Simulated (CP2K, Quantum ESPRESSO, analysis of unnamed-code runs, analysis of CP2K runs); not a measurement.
# Where F_i (8-fold void) puts its levels in BaF2 (Fm-3m) (CP2K)

Question: at which Fermi levels does F_i (8-fold void) in BaF2 (Fm-3m) change its charge? Model: a cell of 96 host atoms with 1 F put in.

Program: CP2K 2026.2. Level of theory: CP2K Gaussian and plane waves DFT, PBEsol, SR-DZVP basis, GTH potentials; charged supercells in a uniform background, point-charge correction with alignment at far sites; energies and band edges count from a defect-free reference that was run again at each level. Results are calculated unless marked as measured.

**1. Starting point**

The cell holds 97 atoms: 32 Ba and 65 F. Its edges and angles: a = 12.451 Å, b = 12.451 Å, c = 12.451 Å, α = 90.0°, β = 90.0°, γ = 90.0°. It derives from BaF2 (space group Fm-3m). Nearest the centre at fractional (0.248, 0.253, 0.253): F97 at 0.00 Å, F6 at 2.63 Å, F12 at 2.67 Å, F10 at 2.68 Å, F9 at 2.69 Å, F5 at 2.70 Å, F7 at 2.72 Å, F11 at 2.73 Å.

Known beforehand: the electronic dielectric constant, 2.40, and the static one, 8.18, from a response run on this crystal (DFPT, PBEsol, Quantum ESPRESSO) at that run's own cell.

The cell's shortest repeat is 12.5 Å.

The lattice is that of the generated start and is not relaxed at this level, so the cell is under some stress. The defect cells started from host positions that belonged to a slightly different cell and were relaxed from there (far atoms can keep part of that offset, which is not corrected); the defect-free reference was therefore run again, with its atoms relaxed in this cell from the symmetric sites after random displacements of about 0.02 Å, and all energies, band edges, site potentials and the largest displacements by state count from it. The distances above are those of the first positions.

**2. Band edges**

Levels are counted from the valence top, which comes from the defect-free supercell, zone centre alone; the energy of the host comes from the defect-free supercell at the defects' own k-points, so that the host's part of the sampling error cancels.

The reference run again (same program, basis, grids and k-point as the defect cells; input and log not shown here) gives a total energy of -64457.959 eV, 0.040 eV below the mismatched cell, a highest filled level at 1.666 eV and a lowest empty one at 8.392 eV on its own zero.

The gap at this level is 6.73 eV.

Test of the sampling: at the zone centre alone the host's energy lies under 1 meV an atom above its value on a dense mesh of the primitive cell, both taken in plane waves, close enough for the relaxations.

**3. Relaxing each charge state**

Each state starts from the atoms near the defect displaced at random, so that no symmetry of the ideal site is imposed. An odd electron count needs spin polarisation, and the total moment is held fixed to keep the state apart from its neighbours in spin. Charge −1 is shown in full.

Contents of defect.inp:

```
&GLOBAL
  PROJECT defect
  RUN_TYPE GEO_OPT
  PRINT_LEVEL LOW
&END GLOBAL
&FORCE_EVAL
  METHOD QS
  &DFT
    BASIS_SET_FILE_NAME BASIS_MOLOPT
    POTENTIAL_FILE_NAME GTH_POTENTIALS
    CHARGE -1
    &MGRID
      CUTOFF 500
      REL_CUTOFF 45
      NGRIDS 5
    &END MGRID
    &QS
      METHOD GPW
      EPS_DEFAULT 1.0E-10
      EXTRAPOLATION USE_PREV_P
    &END QS
    &SCF
      SCF_GUESS ATOMIC
      EPS_SCF 1.0E-5
      MAX_SCF 150
      ADDED_MOS 16
      CHOLESKY OFF
      EPS_EIGVAL 1.0E-7
      &DIAGONALIZATION ON
        ALGORITHM STANDARD
      &END DIAGONALIZATION
      &MIXING ON
        METHOD BROYDEN_MIXING
        ALPHA 0.4
        BETA 1.5
        NBUFFER 8
      &END MIXING
      &SMEAR ON
        METHOD FERMI_DIRAC
        ELECTRONIC_TEMPERATURE [K] 116.045
      &END SMEAR
    &END SCF
    &XC
      &XC_FUNCTIONAL
        &GGA_X_PBE_SOL
        &END GGA_X_PBE_SOL
        &GGA_C_PBE_SOL
        &END GGA_C_PBE_SOL
      &END XC_FUNCTIONAL
    &END XC
    &PRINT
      &KPOINTS ON
      &END KPOINTS
      &MULLIKEN ON
        &EACH
          QS_SCF 0
          GEO_OPT 0
          CELL_OPT 0
          MD 0
        &END EACH
        ADD_LAST NUMERIC
      &END MULLIKEN
      &MO ON
        ENERGIES T
        OCCUPATION_NUMBERS T
        &EACH
          QS_SCF 0
          GEO_OPT 0
          CELL_OPT 0
          MD 0
        &END EACH
        ADD_LAST NUMERIC
      &END MO
      &E_DENSITY_CUBE ON
        STRIDE 2 2 2
        &EACH
          QS_SCF 0
          GEO_OPT 0
          CELL_OPT 0
          MD 0
        &END EACH
        ADD_LAST NUMERIC
      &END E_DENSITY_CUBE
      &V_HARTREE_CUBE ON
        STRIDE 2 2 2
        &EACH
          QS_SCF 0
          GEO_OPT 0
          CELL_OPT 0
          MD 0
        &END EACH
        ADD_LAST NUMERIC
      &END V_HARTREE_CUBE
    &END PRINT
  &END DFT
  &SUBSYS
    &CELL
      A 12.4514616000 0.0000000000 0.0000000000
      B 0.0000000000 12.4514616000 0.0000000000
      C 0.0000000000 0.0000000000 12.4514616000
      PERIODIC XYZ
    &END CELL
    &COORD
      Ba  0.0034406604 0.0122537854 0.0118000875
      Ba  -0.0138975901 3.1399116459 3.0893485124
      Ba  3.1586499081 0.0394257759 3.1337063937
      Ba  3.0683847952 3.1476729813 0.0036942338
      F   1.5504819463 1.6390524593 1.5855475259
      F   1.5381285359 4.6800963605 4.6335150218
      F   4.7151956157 1.5202002219 4.6815256202
      F   4.7067804873 4.6304223747 1.5745015670
      F   1.6243794878 1.5609964823 4.7263039435
      F   1.5681427953 4.6508078244 1.6025993007
      F   4.6547109854 1.5881571718 1.6063344012
      F   4.6706460624 4.7114361389 4.6895305962
      Ba  0.0148086604 0.0202297854 6.2286260875
[... 2 atom lines left out ...]
      Ba  3.1452352076 3.1206066974 6.1868361464
      F   1.5953266604 1.5364367854 7.8029130875
      F   1.5329896604 4.7037127854 10.9110350875
      F   4.6413056604 1.5336757854 10.9132940875
      F   4.6435126604 4.7023397854 7.8035810875
      F   1.5338346604 1.5944457854 10.9132920875
      F   1.5647776604 4.6609967854 7.7794290875
      F   4.6751596604 1.5707877854 7.7803800875
      F   4.6401216604 4.6420497854 10.9111500875
      Ba  -0.0063853396 6.2265527854 0.0001600875
[... 1 atom line left out ...]
      Ba  3.1563881413 6.2365283087 3.1136242321
[... 1 atom line left out ...]
      F   1.5661836604 7.7769377854 1.5539930875
      F   1.5926896604 10.9192767854 4.6325530875
      F   4.6436356604 7.7514867854 4.6333590875
      F   4.6750346604 10.8881177854 1.5537580875
      F   1.5626036604 7.7846517854 4.6571980875
      F   1.5372196604 10.8601347854 1.5248520875
      F   4.7039016604 7.7501207854 1.5861830875
      F   4.6830136604 10.8831907854 4.6548540875
      Ba  0.0204856604 6.2166877854 6.2193710875
[... 12 atom lines left out ...]
      Ba  6.2692327666 3.1629025901 3.1253955639
[... 2 atom lines left out ...]
      F   7.7514566604 1.5922327854 1.5258360875
      F   7.8126906604 4.7048927854 4.6984370875
      F   10.8597806604 1.5944237854 4.6958180875
      F   10.8852706604 4.6763157854 1.5589730875
      F   7.8101666604 1.5945737854 4.6365760875
      F   7.7548066604 4.6456187854 1.5861100875
      F   10.8577956604 1.5959467854 1.5857880875
      F   10.9193026604 4.6410787854 4.6967150875
      Ba  6.2303996604 0.0105467854 6.2184220875
[... 11 atom lines left out ...]
      Ba  6.2243326604 6.2229157854 0.0102320875
[... 11 atom lines left out ...]
      Ba  6.2086926604 6.2273187854 6.2180520875
[... 11 atom lines left out ...]
      F   3.0940609807 3.1129903830 3.1092261311
    &END COORD
    &KIND Ba
      BASIS_SET DZVP-MOLOPT-SR-GTH-q10
      POTENTIAL GTH-PBE-q10
    &END KIND
    &KIND F
      BASIS_SET DZVP-MOLOPT-SR-GTH-q7
      POTENTIAL GTH-PBE-q7
    &END KIND
    &PRINT
      &ATOMIC_COORDINATES ON
      &END ATOMIC_COORDINATES
      &CELL ON
      &END CELL
    &END PRINT
  &END SUBSYS
  &PRINT
    &FORCES ON
    &END FORCES
  &END PRINT
&END FORCE_EVAL
&MOTION
  &GEO_OPT
    OPTIMIZER BFGS
    MAX_ITER 80
    MAX_FORCE [eV*angstrom^-1] 0.04
    RMS_FORCE [eV*angstrom^-1] 0.04
    MAX_DR 5.0E-2
    RMS_DR 3.0E-2
  &END GEO_OPT
  &PRINT
    &TRAJECTORY ON
    &END TRAJECTORY
    &CELL ON
    &END CELL
    &FORCES ON
    &END FORCES
    &RESTART OFF
    &END RESTART
    &RESTART_HISTORY OFF
    &END RESTART_HISTORY
  &END PRINT
&END MOTION
```

Command:

```bash
$ OMP_NUM_THREADS=1 cp2k.psmp -i defect.inp -o defect.out
```

Numbers of over 12 decimals in the logs are rounded to 6 here.

Output:

```text
CP2K| version string:                                       CP2K version 2026.2
 CP2K| Input file name                                                defect.inp

[...]
GLOBAL| Basis set file name                                        BASIS_MOLOPT
 GLOBAL| Potential file name                                      GTH_POTENTIALS
[...]
GLOBAL| Project name                                                     defect
 GLOBAL| Run type                                                        GEO_OPT
[...]
GLOBAL| Total number of message passing processes                             1
 GLOBAL| Number of threads for this process                                    1
[...]
CELL| Volume [angstrom^3]:                                          1930.460860
 CELL| Vector a [angstrom]:      12.451     0.000     0.000   |a| =    12.451462
 CELL| Vector b [angstrom]:       0.000    12.451     0.000   |b| =    12.451462
 CELL| Vector c [angstrom]:       0.000     0.000    12.451   |c| =    12.451462
 CELL| Angle (b,c), alpha [degree]:                                    90.000000
 CELL| Angle (a,c), beta  [degree]:                                    90.000000
 CELL| Angle (a,b), gamma [degree]:                                    90.000000
 CELL| Numerically orthorhombic:                                             YES
 CELL| Periodicity                                                           XYZ

[...]
TOTAL NUMBERS AND MAXIMUM NUMBERS

  Total number of            - Atomic kinds:                                   2
                             - Atoms:                                         97
[...]
Electronic entropic energy:                                  -0.000000
  Fermi energy:                                                 0.297942

  Total energy:                                             -2392.786851
  Total energy (extrapolated to T->0):                      -2392.786851

 MO| EIGENVALUES AND OCCUPATION NUMBERS
 MO|
 MO|  Index      Eigenvalue [a.u.]        Eigenvalue [eV]             Occupation
 [... lower levels ...]
 MO|    379               0.062841               1.709985               2.000000
 MO|    380               0.062926               1.712295               2.000000
 MO|    381               0.063618               1.731128               2.000000
[...]
MO|    403               0.358616               9.758425               0.000000
 MO|    404               0.364413               9.916178               0.000000
 MO| Sum:                                                             776.000000
 MO| E(Fermi):            0.297942 a.u.          8.107425 eV
 MO| Band gap:            0.208330 a.u.          5.668938 eV

 The electron density is written in Cube    file format to the file:

 defect-ELECTRON_DENSITY-1_34.cube

 !-----------------------------------------------------------------------------!
                     Mulliken Population Analysis

 #  Atom  Element  Kind  Atomic population                           Net charge
       1     Ba       1          8.575879                              1.424121
       2     Ba       1          8.568878                              1.431122
       3     Ba       1          8.569822                              1.430178
[...]
96     F        2          7.722146                             -0.722146
      97     F        2          7.693711                             -0.693711
 # Total charge                            776.000000                 -1.000000

 !-----------------------------------------------------------------------------!

 ENERGY| Total FORCE_EVAL ( QS ) energy [hartree]          -2392.786851
```

It took 85 min on 1 thread of Arm Neoverse V2, shared host; peak memory 4 GiB.

The trajectory file begins after the first move, so step 0 below is not the start; the moves count from the displaced start. The last entry is the final structure solved once more.

Relaxation path (22 of 35):

```csv
step,energy less that of the first step (eV)
0,0.0000
2,-0.3988
3,-0.4448
5,-0.4645
6,-0.4666
8,-0.4800
10,-0.4843
11,-0.4429
13,-0.4663
15,-0.4852
16,-0.4924
18,-0.4780
19,0.2717
21,-0.2301
23,-0.4585
24,-0.4702
26,-0.4799
28,-0.4924
29,-0.4945
31,-0.4969
32,-0.4969
34,-0.4975
```

The atoms that moved most (Å, the mean shift of all atoms taken out):

| atom | dx | dy | dz | length |
| --- | --- | --- | --- | --- |
| F10 | -0.111 | 0.118 | -0.156 | 0.226 |
| F5 | -0.096 | -0.186 | -0.077 | 0.223 |
| F11 | 0.116 | -0.133 | -0.098 | 0.202 |
| Ba4 | 0.035 | -0.046 | 0.168 | 0.178 |
| Ba50 | -0.166 | -0.049 | -0.004 | 0.173 |
| Ba27 | -0.040 | -0.155 | -0.008 | 0.161 |
| Ba2 | 0.149 | -0.021 | 0.025 | 0.152 |
| F6 | -0.081 | 0.093 | 0.070 | 0.142 |

Neighbours of F97 at the end:

```
atom  distance (Å)
  F8         2.804
  F9         2.807
 F11         2.835
  F5         2.838
  F6         2.839
 F10         2.869
 F12         2.871
  F7         2.873
 Ba4         2.931
```

Energies on the run's own zero. States near gap, by row:

| spin | k | band | energy (eV) | filled by count |
| --- | --- | --- | --- | --- |
| both | 0 | 384 | 1.743 | 1 |
| both | 0 | 385 | 1.745 | 1 |
| both | 0 | 386 | 2.683 | 1 |
| both | 0 | 387 | 2.711 | 1 |
| both | 0 | 388 | 2.75 | 1 |
| both | 0 | 389 | 8.419 | 0 |
| both | 0 | 390 | 9.177 | 0 |
| both | 0 | 391 | 9.202 | 0 |
| both | 0 | 392 | 9.261 | 0 |

The states that were run, at the zone centre alone, on 1 thread of Arm Neoverse V2, shared host:

```csv
charge,moment (μB),outcome,structures computed,largest displacement of a host atom from its site (Å),lowest empty less highest filled level (eV),time
0,1,crashed,-,-,-,6.1 min
+1,2,not converged,-,-,-,56 min
−1,0,converged,35,0.18,5.67,85 min
+1,0,converged,18,0.11,0.00,1.9 h
```

At charge +1 (moment 0 μB) filled and empty levels, counted over both spins and all k-points, touch or overlap: the last carrier shares a level or a band, or the held moment keeps an electron of one spin above an empty level of the other.

Against the host's sites the lattice moves most at charge −1 (0.18 Å); the smallest move among the states is 0.11 Å.

**4. Corrections and levels**

A charged cell interacts with its images and the background. The point-charge term, screened by the static dielectric constant, takes that out, and the potential far from the defect is aligned with the host's. Chemical potentials: Ba (bcc) and F (F2 molecule), run alike.

By state, in eV; the first energy still holds the atoms taken out or put in:

| charge | moment (μB) | energy over the host, electrons at the valence top | point-charge term | potential shift at far sites | its spread | correction |
| --- | --- | --- | --- | --- | --- | --- |
| −1 | 0 | -654.754 | 0.201 | 0.035 | 0.034 | 0.166 |
| +1 | 0 | -655.173 | 0.201 | -0.072 | 0.048 | 0.129 |

Potentials at atomic sites for charge −1, some of the atoms; distances and the model charge refer to the site on which the defect was built:

```csv
atom,distance from that site (Å),potential less the host's (eV),point-charge model (eV)
F6,2.788,-0.170,0.244
Ba16,2.946,0.085,0.214
F31,5.125,0.219,-0.005
F18,5.164,0.197,-0.007
F36,5.219,0.172,-0.009
Ba49,5.466,0.099,-0.032
F77,6.777,-0.031,-0.068
F42,6.818,-0.019,-0.068
Ba40,6.914,-0.026,-0.049
Ba15,6.950,0.036,-0.050
Ba88,9.285,-0.093,-0.098
```

Over the charge states the far sites scatter by a standard deviation of up to 0.05 eV about the model once its mean shift is taken off, which is the uncertainty of the alignment.

Limit set by the element alone; other compounds of these elements are not counted. Chemical potentials from the elements' reference states: Ba 0.00 eV, F -5.94 eV. Formation energy by charge state (Ba-rich; gap 6.73 eV):

```
charge  at valence top (eV)  at conduction bottom (eV)  correction included (eV)
    +1                 6.33                      13.06                      0.13
    −1                 6.79                       0.06                      0.17
```

```json
{"Fermi level (eV)": "0.00", "lowest formation energy (eV)": "6.33"}
{"Fermi level (eV)": "0.61", "lowest formation energy (eV)": "6.18"}
{"Fermi level (eV)": "1.22", "lowest formation energy (eV)": "5.57"}
{"Fermi level (eV)": "1.83", "lowest formation energy (eV)": "4.95"}
{"Fermi level (eV)": "2.44", "lowest formation energy (eV)": "4.34"}
{"Fermi level (eV)": "3.05", "lowest formation energy (eV)": "3.73"}
{"Fermi level (eV)": "3.67", "lowest formation energy (eV)": "3.12"}
{"Fermi level (eV)": "4.28", "lowest formation energy (eV)": "2.51"}
{"Fermi level (eV)": "4.89", "lowest formation energy (eV)": "1.89"}
{"Fermi level (eV)": "5.50", "lowest formation energy (eV)": "1.28"}
{"Fermi level (eV)": "6.11", "lowest formation energy (eV)": "0.67"}
{"Fermi level (eV)": "6.73", "lowest formation energy (eV)": "0.06"}
```

Limit set by the element alone; other compounds of these elements are not counted. Chemical potentials from the elements' reference states: F 0.00 eV, Ba -11.88 eV. Formation energies (F-rich), with the Fermi level at the valence top and at the conduction bottom (gap 6.73 eV):

```csv
charge,at valence top (eV),at conduction bottom (eV),correction included (eV)
+1,0.39,7.12,0.13
−1,0.85,-5.88,0.17
```

```
Fermi level (eV)  lowest formation energy (eV)
            0.00                          0.39
            0.61                          0.24
            1.22                         -0.37
            1.83                         -0.98
            2.44                         -1.59
            3.05                         -2.21
            3.67                         -2.82
            4.28                         -3.43
            4.89                         -4.04
            5.50                         -4.66
            6.11                         -5.27
            6.73                         -5.88
```

So at this level: (+1/−1) at 0.23 eV (0.21 without the correction), in a gap of 6.73 eV. Charge 0 was not obtained, so a level that spans it is only the mean of those that it hides. At the zone centre alone a defect band is sampled at one point, which in cells of this size can move these levels by tenths of an eV or more.

Charge transition levels, in eV, zero at the valence-band top of the host:

|  | conduction bottom | valence top |
| --- | --- | --- |
| F_i (8-fold void) | 6.73 | 0.00 |

|  | level | energy (eV) |
| --- | --- | --- |
| F_i (8-fold void) | (+1/−1) | 0.23 |

**5. Outcome**

```json
{
  "gap of the host (CP2K, PBEsol)": "6.73 eV",
  "level (plus 1/minus 1), CP2K, PBEsol, SR-DZVP, Γ": "0.23 eV above the valence top"
}
```

What this shows: At the level trusted most (CP2K, PBEsol, SR-DZVP, Γ) the charge changes at 0.23 eV (+1/−1) above the valence top, in a gap of 6.73 eV. Charge 0 was not obtained at that level, so a level that spans it is only the mean of the two that it hides, and no sign that this charge is unstable. Of the charges placed (−1 and +1), the lowest changes at 0.23 eV (+1/−1) above the valence top, in a gap of 6.73 eV. Run too, but set aside: CP2K, HSE06, UZH-DZVP, ADMM, Γ (fewer than two charges were obtained). CP2K warns that the screened exchange reaches further than half the cell and that total energies may suffer; neither this nor the small auxiliary basis was tested against a larger cell or plane waves, so the hybrid's gap and levels are rough. Not obtained: charge 0 with moment 1 μB (crashed) and charge +1 with moment 2 μB (not converged). The formation energy turns negative for some Fermi levels (F-rich), which would push the Fermi level away from there. Only the charges −1 and +1 were placed; others may be stable too. What this leaves open: sampling at the zone centre alone can move energies of charged and open-shell states by tenths of an eV or more in cells of this size; PBEsol makes the gap too small and tends to spread out bound carriers; where a gas molecule sets a chemical potential or the host's formation energy, its binding is uncorrected; spin–orbit coupling, which can matter with heavy atoms, is left out.

[Logs are printed without paths, hosts, clocks, repeated set-up lines and the standing remarks that a program may print on its own settings, such as how far it seeks lower states.]

[Hosts, paths, dates, database ids (printed as entryN), source tags and the programs' standing remarks are cut or masked in the printed files.]

[For some hosts the program warned that the k-mesh of the response run may be too coarse for force constants and the static dielectric constant; such warnings are not shown here.]

[Charge tables in the logs are Mulliken or Hirshfeld populations, whose sizes and signs can differ; where basis functions stand at a vacancy, SIESTA counts their charge against the missing atom's valence.]

[In relaxation paths of CP2K, step 0 can be the structure after the first move, since the trajectory file begins there, and the last row can be the final structure solved once more.]

[This study's Quantum ESPRESSO runs used version 7.5.]
